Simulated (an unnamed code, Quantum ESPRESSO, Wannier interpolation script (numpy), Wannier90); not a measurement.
# ZnPt: spin Hall conductivity from Wannier functions, part 2 of 2

How well does ZnPt turn a charge current into a spin current?

Quantum ESPRESSO and Wannier90; PBE, plane waves, spinors with spin–orbit coupling; Wannier interpolation.

So far. Step 2 (Self-consistent run): The run, held to time reversal, converged; its Fermi energy lies at 20.28 eV on this program's zero.

### 7. Check of the interpolation

Level of this step: PBE plane-wave DFT on spinors with spin-orbit coupling, PseudoDojo norm-conserving fully relativistic potentials; Wannier interpolation (Wannier90).

Before any sum the model is held against the path.

Input file w.win:

```
(the same file with)
geninterp = true
```

Command:

```console
$ OMP_NUM_THREADS=1 postw90.x w > geninterp.out
```

Log:

```text
[excerpt: banners, tables of k-points and intermediate centres left out]
                                    SYSTEM
                                    ------
                              Lattice Vectors (Ang)
                    a_1     2.864000   0.000000   0.000000
                    a_2     0.000000   2.864000   0.000000
                    a_3     0.000000   0.000000   3.510000
                   Unit Cell Volume:      28.79076  (Ang^3)
                        Reciprocal-Space Vectors (Ang^-1)
                    b_1     2.193850   0.000000   0.000000
                    b_2     0.000000   2.193850   0.000000
                    b_3     0.000000   0.000000   1.790081
 *----------------------------------------------------------------------------*
 |   Site       Fractional Coordinate          Cartesian Coordinate (Ang)     |
 +----------------------------------------------------------------------------+
 | zn   1   0.50000   0.50000   0.50000   |    1.43200   1.43200   1.75500    |
 | pt   1   0.00000   0.00000   0.00000   |    0.00000   0.00000   0.00000    |
 *----------------------------------------------------------------------------*
 *-------------------------------- POSTW90 -----------------------------------*
 |  Number of Wannier Functions               :                36             |
 |  Number of electrons per state             :                 1             |
 |  Scissor shift applied to conduction bands :             0.000             |
 |  Number of valence bands                   :       not defined             |
 |  Fermi energy (eV)                         :             0.000             |
 |  Output verbosity (1=low, 5=high)          :                 1             |
 |  Timing Level (1=low, 5=high)              :                 1             |
[... cut ...]
 *----------------------------------------------------------------------------*
 *----------------------------------------------------------------------------*
 *------------------------Generic Band Interpolation--------------------------*
 |  Compute Properties at given k-points      :                 T             |
 |  Calculate band gradients                  :                 F             |
 |  Write data into a single file             :                 T             |
 *----------------------------------------------------------------------------*
 *---------------------------------- K-MESH ----------------------------------*
 +----------------------------------------------------------------------------+
 |                    Distance to Nearest-Neighbour Shells                    |
 |                    ------------------------------------                    |
 |          Shell             Distance (Ang^-1)          Multiplicity         |
 |          -----             -----------------          ------------         |
 +----------------------------------------------------------------------------+
 | The b-vectors are chosen automatically                                     |
 | The following shells are used:                       1,  2                 |
 +----------------------------------------------------------------------------+
 |                        Shell   # Nearest-Neighbours                        |
 |                        -----   --------------------                        |
 |                          1               4                                 |
 |                          2               2                                 |
 +----------------------------------------------------------------------------+
 | Completeness relation is fully satisfied [Eq. (B1), PRB 56, 12847 (1997)]  |
 +----------------------------------------------------------------------------+
 |                  b_k Vectors (Ang^-1) and Weights (Ang^2)                  |
 |                  ----------------------------------------                  |
 |            No.         b_k(x)      b_k(y)      b_k(z)        w_b           |
 |            ---        --------------------------------     --------        |
 +----------------------------------------------------------------------------+
 |                           b_k Directions (Ang^-1)                          |
 |                           -----------------------                          |
 |            No.           x           y           z                         |
 |            ---        --------------------------------                     |
 +----------------------------------------------------------------------------+
 Reading restart information from file w.chk :
 written on   at 00:13:58 ... done
 *---------------------------------------------------------------------------*
 |                      Generic Band Interpolation routines                  |
 *---------------------------------------------------------------------------*
 |                                All done.                                  |
 *---------------------------------------------------------------------------*
 *===========================================================================*
 *===========================================================================*
 All done: postw90 exiting
```

Wannier model against the run's bands. The electronic bands at the labelled points (eV, zero at the Fermi level; # counts the bands kept):

| point | #7 | #8 | #9 | #10 | #11 | #12 | #13 | #14 |
| --- | --- | --- | --- | --- | --- | --- | --- | --- |
| Γ | -1.87 | -1.87 | -1.61 | -1.61 | -0.78 | -0.78 | 2.18 | 2.18 |
| halfway | -3.17 | -3.17 | -2.11 | -2.11 | -1.47 | -1.47 | 3.41 | 3.41 |
| X | -4.19 | -4.19 | -2.80 | -2.80 | -1.63 | -1.63 | 1.05 | 1.05 |
| halfway | -3.28 | -3.28 | -2.11 | -2.11 | -1.57 | -1.57 | 1.01 | 1.01 |
| M | -2.35 | -2.35 | -0.88 | -0.88 | -0.22 | -0.22 | 0.06 | 0.06 |
| halfway | -3.16 | -3.16 | -2.50 | -2.50 | -2.12 | -2.12 | 4.33 | 4.33 |
| Γ | -1.87 | -1.87 | -1.61 | -1.61 | -0.78 | -0.78 | 2.18 | 2.18 |
| halfway | -2.47 | -2.47 | -1.98 | -1.98 | -0.93 | -0.93 | -0.47 | -0.47 |
| Z | -3.21 | -3.21 | -2.36 | -2.36 | -1.73 | -1.73 | -1.01 | -1.01 |
| halfway | -2.73 | -2.73 | -2.13 | -2.13 | -1.60 | -1.60 | -1.37 | -1.37 |
| R | -2.19 | -2.19 | -1.93 | -1.93 | -1.32 | -1.32 | -1.08 | -1.08 |

The same for DFT:

| point | #7 | #8 | #9 | #10 | #11 | #12 | #13 | #14 |
| --- | --- | --- | --- | --- | --- | --- | --- | --- |
| Γ | -1.87 | -1.87 | -1.61 | -1.61 | -0.78 | -0.78 | 2.18 | 2.18 |
| X | -4.30 | -4.30 | -2.80 | -2.80 | -1.63 | -1.63 | 1.07 | 1.07 |
| M | -2.35 | -2.35 | -0.93 | -0.93 | -0.27 | -0.27 | 0.06 | 0.06 |
| Γ | -1.87 | -1.87 | -1.61 | -1.61 | -0.78 | -0.78 | 2.18 | 2.18 |
| Z | -3.21 | -3.21 | -2.36 | -2.36 | -1.73 | -1.73 | -1.01 | -1.01 |
| R | -2.21 | -2.21 | -1.93 | -1.93 | -1.35 | -1.35 | -1.08 | -1.08 |

This step gave:

```
miss along the path near the Fermi energy, r.m.s.  : 0.0185 eV
miss along the path near the Fermi energy, largest : 0.0562 eV
```

### 8. Interpolation on dense meshes

Now the model is summed over the zone. Several meshes show the convergence; the finer ones use the symmetry of the state to skip equivalent points.

A script takes Wannier90's subspace and gauge as they are, with no iterations of its own, and reads the exact spin matrices. Pairs of states closer than 0.02 eV are damped in the spin and orbital sums (the key broadening serves the optics alone). Meshes are rounded to multiples of the Wannier mesh, and the results are averaged over the point group, which imposes its zeros and equalities. The key l_leaves_out drops the listed p shells from the orbital operator. 

Input file berry.in:

```
seed = w
model = wannier90
reduce_mesh = true
fermi_energy = 20.27906
temperature = 100
threads = 4
electrons = 22
meshes = 25 25 20  50 50 40  75 75 60
outer_window = 9.55 62.5
frozen_window = 9.55 23.28
l_leaves_out = 2 5  # p shells of the metals
broadening = 0.05
```

Command:

```console
$ python berry.py berry.in
```

Log:

```text
Wannier interpolation of Berry-phase quantities

 bands 74, functions 36, k-points 100 (5 5 4), neighbours 6
 states in the outer window: 66 to 72; frozen: 22 to 24
 subspace: Omega_I = 22.8926 A^2 [...]; least singular value of the projections 1.80e-01; [...]; share on the trial orbitals 0.9694
 total spread 41.6050 A^2
   n      centre (A)                     spread (A^2)
   1    1.4320    1.4320    1.7550     1.4311
   2    1.4320    1.4320    1.7550     1.4311
   3    1.4320    1.4320    1.7550     1.4499
   4    1.4320    1.4320    1.7550     1.4499
   5    1.4320    1.4320    1.7550     1.4396
   6    1.4320    1.4320    1.7550     1.4396
[...]
sums are averaged over 32 operations of the point group (16 with time reversal)
 Fermi level of the model for 22 electrons at 100 K: 20.1340 eV (-145 meV from the typed one)
 model ready after 10 s

 anomalous Hall conductivity at the Fermi level (S/cm)
   mesh            T = 0: yz          zx          xy    |  T: yz          zx          xy       seconds   points summed
   25   25   20          0.0         0.0         0.0  |         0.0         0.0         0.0      12.4     12500
   50   50   40          0.0         0.0         0.0  |         0.0         0.0         0.0      10.8     12600
   75   75   60          0.0         0.0         0.0  |         0.0         0.0         0.0      22.6     28800
 mesh 25 25 20: spin Hall z:xy x:yz y:zx     277.3     515.9     448.1; orbital     856.6     648.8    1493.6; Nernst   0.000   0.000   0.000
 mesh 50 50 40: spin Hall z:xy x:yz y:zx     280.7     526.5     460.3; orbital     852.9     655.1    1491.0; Nernst   0.000   0.000   0.000
 mesh 75 75 60: spin Hall z:xy x:yz y:zx     280.6     522.8     457.0; orbital     853.7     653.9    1489.1; Nernst   0.000   0.000   0.000
 largest part removed by the averaging on the shifted mesh 25 25 20 (noise of model and mesh): ahc 0, shc 10, ohc 2

 at the Fermi level, T = 100 K: states below 21.998, density of states 0.467 /eV a cell
[...]
plasma energies xx yy zz (eV):    6.680    6.680    7.804
[...]
spin Hall conductivity ((hbar/e) S/cm); rows current, columns field
   x         0.0        0.0        0.0
             0.0        0.0      522.8
             0.0     -457.0        0.0
   y         0.0        0.0     -522.8
             0.0        0.0        0.0
           457.0        0.0        0.0
   z         0.0      280.6        0.0
          -280.6        0.0        0.0
             0.0        0.0        0.0
 orbital (atom-centred) Hall conductivity ((hbar/e) S/cm); rows current, columns field
   x         0.0        0.0        0.0
             0.0        0.0      653.9
             0.0    -1489.1        0.0
   y         0.0        0.0     -653.9
             0.0        0.0        0.0
          1489.1        0.0        0.0
   z         0.0      853.7        0.0
          -853.7        0.0        0.0
             0.0        0.0        0.0
[...]
done after 56 s
```

It took 56 s on 4 threads; peak memory 0.46 GiB; 3.4 min of CPU time.

Counting electrons on the dense mesh moves the Fermi energy by -145 meV from the typed one; the mesh and smearing of the self-consistent run and the miss of the model all enter. All sums of the script use the moved value.

The model follows the run's bands within 1.5 eV of the Fermi energy to 18 meV r.m.s. and 56 meV at worst, inside the 50 and 400 meV that were set as limits.

On the meshes from coarse to fine the spin Hall component z:xy at 100 K reads 277, 281 and 281 (hbar/e) S/cm. The last step changes it by under 1 %, so at the Fermi energy the sum has settled for this model.

T = 100 K, mesh [75, 75, 60]. Spin Hall conductivity against shift of the Fermi energy, zero at the neutral filling; values in (hbar/e) S/cm:

| shift of the Fermi energy (eV) | z:xy | x:yz | y:zx |
| --- | --- | --- | --- |
| -1.50 | -96.8 | 856 | 1289 |
| -1.35 | 40 | 1177 | 1334 |
| -1.20 | 196 | 1314 | 1403 |
| -1.05 | 434 | 1252 | 1337 |
| -0.95 | 485 | 1135 | 1213 |
| -0.80 | 426 | 929 | 952 |
| -0.65 | 364 | 771 | 762 |
| -0.50 | 335 | 672 | 647 |
| -0.35 | 308 | 603 | 566 |
| -0.20 | 288 | 554 | 507 |
| -0.05 | 281 | 527 | 467 |
| 0.00 | 281 | 523 | 457 |
| 0.05 | 275 | 521 | 451 |
| 0.20 | 285 | 515 | 452 |
| 0.35 | 217 | 477 | 434 |
| 0.50 | 166 | 435 | 413 |
| 0.65 | 126 | 399 | 394 |
| 0.80 | 89.1 | 368 | 377 |
| 0.95 | 59.3 | 340 | 362 |
| 1.05 | 53.7 | 321 | 346 |
| 1.20 | 35.8 | 300 | 332 |
| 1.35 | 19.8 | 282 | 323 |
| 1.50 | 10.2 | 267 | 314 |

Lorentzian half width 0.05 eV; sound only where both levels lie in the frozen window. Table of interband conductivity by photon energy:

| photon energy (eV) | Re xx = Re yy (S/cm) | Re zz (S/cm) |
| --- | --- | --- |
| 0.000 | 152 | 169 |
| 0.200 | 207 | 211 |
| 0.400 | 456 | 417 |
| 0.600 | 1078 | 1646 |
| 0.800 | 1288 | 2344 |
| 1.000 | 1605 | 3240 |
| 1.200 | 2119 | 3574 |
| 1.400 | 3093 | 3519 |
| 1.600 | 3937 | 3464 |
| 1.800 | 4148 | 3351 |
| 2.000 | 4387 | 3152 |
| 2.200 | 4533 | 3140 |
| 2.400 | 4667 | 3124 |
| 2.600 | 4655 | 3147 |
| 2.800 | 4683 | 3349 |
| 3.000 | 4297 | 3599 |
| 3.200 | 4279 | 4084 |
| 3.400 | 4252 | 3760 |
| 3.600 | 4170 | 3523 |
| 3.800 | 4181 | 3570 |
| 4.000 | 4122 | 3830 |
| 4.200 | 3876 | 3379 |
| 4.400 | 3975 | 3131 |
| 4.600 | 4272 | 3251 |
| 4.800 | 4757 | 3609 |
| 5.000 | 5409 | 4181 |
| 5.200 | 4697 | 4330 |
| 5.400 | 4525 | 4325 |
| 5.600 | 4748 | 4328 |
| 5.800 | 5306 | 4437 |
| 6.000 | 5599 | 4585 |

### 9. Spin Hall conductivity by postw90

postw90 gives one component by its own formula, as a check of size and sign.

Input file w.win:

```
(the same file with)
berry = true
berry_task = shc
shc_method = qiao
berry_kmesh = 20 20 16
shc_alpha = 1
shc_beta = 2
shc_gamma = 3
kubo_adpt_smr = false
kubo_smr_fixed_en_width = 0.1
fermi_energy_min = 19.2791
fermi_energy_max = 21.2791
fermi_energy_step = 0.1
```

Command:

```console
$ OMP_NUM_THREADS=1 mpirun -n 4 postw90.x w > shc.out
```

Log:

```text
[excerpt: banners, tables of k-points and intermediate centres left out]
                                    SYSTEM
                                    ------
                              Lattice Vectors (Ang)
                    a_1     2.864000   0.000000   0.000000
                    a_2     0.000000   2.864000   0.000000
                    a_3     0.000000   0.000000   3.510000
                   Unit Cell Volume:      28.79076  (Ang^3)
                        Reciprocal-Space Vectors (Ang^-1)
                    b_1     2.193850   0.000000   0.000000
                    b_2     0.000000   2.193850   0.000000
                    b_3     0.000000   0.000000   1.790081
 *----------------------------------------------------------------------------*
 |   Site       Fractional Coordinate          Cartesian Coordinate (Ang)     |
 +----------------------------------------------------------------------------+
 | zn   1   0.50000   0.50000   0.50000   |    1.43200   1.43200   1.75500    |
 | pt   1   0.00000   0.00000   0.00000   |    0.00000   0.00000   0.00000    |
 *----------------------------------------------------------------------------*
 *-------------------------------- POSTW90 -----------------------------------*
 |  Number of Wannier Functions               :                36             |
 |  Number of electrons per state             :                 1             |
 |  Scissor shift applied to conduction bands :             0.000             |
 |  Number of valence bands                   :       not defined             |
 |  Fermi energy     :      21 steps from   19.279 to   21.279 eV             |
 |  Output verbosity (1=low, 5=high)          :                 1             |
 |  Timing Level (1=low, 5=high)              :                 1             |
[... cut ...]
 +----------------------------------------------------------------------------+
 | Completeness relation is fully satisfied [Eq. (B1), PRB 56, 12847 (1997)]  |
 +----------------------------------------------------------------------------+
 |                  b_k Vectors (Ang^-1) and Weights (Ang^2)                  |
 |                  ----------------------------------------                  |
 |            No.         b_k(x)      b_k(y)      b_k(z)        w_b           |
 |            ---        --------------------------------     --------        |
 +----------------------------------------------------------------------------+
 |                           b_k Directions (Ang^-1)                          |
 |                           -----------------------                          |
 |            No.           x           y           z                         |
 |            ---        --------------------------------                     |
 +----------------------------------------------------------------------------+
 Reading restart information from file w.chk :
 written on   at 00:13:58 ... done
 Reading overlaps from w.mmn in get_AA_R
 Reading spin matrices from w.spn in get_SS_R : Created
 Reading spin matrices from w.spn in get_SHC_R : Created
 Reading overlaps from w.mmn in get_SHC_R
 Properties calculated in module  b e r r y
   * Spin Hall Conductivity
     Qiao's SHC (Phys.Rev.B 98.214402)
     Fermi energy scan
 Calculation started
   k-points       wall      diff
 Interpolation grid: 20 20 16
 Using fixed smearing
       fixed smearing width    0.100 eV
 Output data files related to Spin Hall conductivity:
   * w-shc-fermiscan.dat
 All done: postw90 exiting
```

T = 0 K, mesh [20, 20, 16]. Spin Hall conductivity, z:xy against shift of the Fermi energy, zero at the Fermi energy typed for the model:

| shift of the Fermi energy (eV) | spin Hall conductivity, z:xy ((hbar/e) S/cm) |
| --- | --- |
| -1.000 | 388 |
| -0.900 | 332 |
| -0.800 | 303 |
| -0.700 | 260 |
| -0.600 | 246 |
| -0.500 | 219 |
| -0.400 | 208 |
| -0.300 | 224 |
| -0.200 | 234 |
| -0.100 | 231 |
| 0.000 | 191 |
| 0.100 | 183 |
| 0.200 | 150 |
| 0.300 | 57.2 |
| 0.400 | 54.3 |
| 0.500 | 38.2 |
| 0.600 | 9.5 |
| 0.700 | 15.9 |
| 0.800 | -38.9 |
| 0.900 | -95.3 |
| 1.000 | -70 |

The scan is centred on the Fermi energy typed for the model. At zero temperature and on this coarse mesh it is a rough check: at zero shift it gives 191, and the dense sum at 100 K gave 281 for this component, at a Fermi energy moved by -145 meV. The two also damp close pairs of states differently (0.1 and 0.02 eV), which matters where spin–orbit splittings are that small.

### 10. Size in conductance quanta

The volume an atom is 14.40 Å³, and its cube root, d = 2.43 Å, serves as a length scale. One conductance quantum over that length gives (e²/h)/d = 3.874×10⁻⁵ S / 2.43×10⁻⁸ cm = 1594 S/cm. The computed 281 (ħ/e) × S/cm is 0.18 of that. For a sample with a resistivity of 50 μΩ cm (σ = 2×10⁴ S/cm, a value assumed for the example) the spin Hall angle, θ = (2e/ħ) σ_s/σ, would be 2 × 281/20000 = 2.8 %; authors who leave out the factor 2 quote half of that.

### 11. Summary of results

```
spin Hall conductivity z:xy (spin:current,field) at 100 K : 281 (hbar/e) S/cm
Wannier functions                                         : 36, miss along the path 18 meV r.m.s. near the Fermi energy
```

The spin Hall conductivity z:xy is 281 (hbar/e) S/cm. Within ±1.0 eV this spin Hall component is largest in size, about 485, with the Fermi energy shifted by -0.95 eV; away from zero shift the mesh wasn't checked. The largest component of the tensor is another one, x:yz with 523 on the last mesh and 526 on the one before. Only the intrinsic part is computed; wherever there are carriers, scattering adds side-jump and skew parts of either sign.

[Logs and program files are shortened in this print: banners, set-up blocks, solver, clock and traceback lines can be left out without a mark of their own.]

[Logs are printed without paths, hosts, clocks, repeated set-up lines and the standing remarks that a program may print on its own settings, such as how far it seeks lower states.]

[Hosts, paths, dates, database ids (printed as entryN), source tags and the programs' standing remarks are cut or masked in the printed files.]

[Where a cell is said to come from a database of computed structures, the database is the Materials Project.]

[Lattice constants of own cells that a recipe calls measured were typed without a cited source.]

[This study's Quantum ESPRESSO runs used version 7.5.]
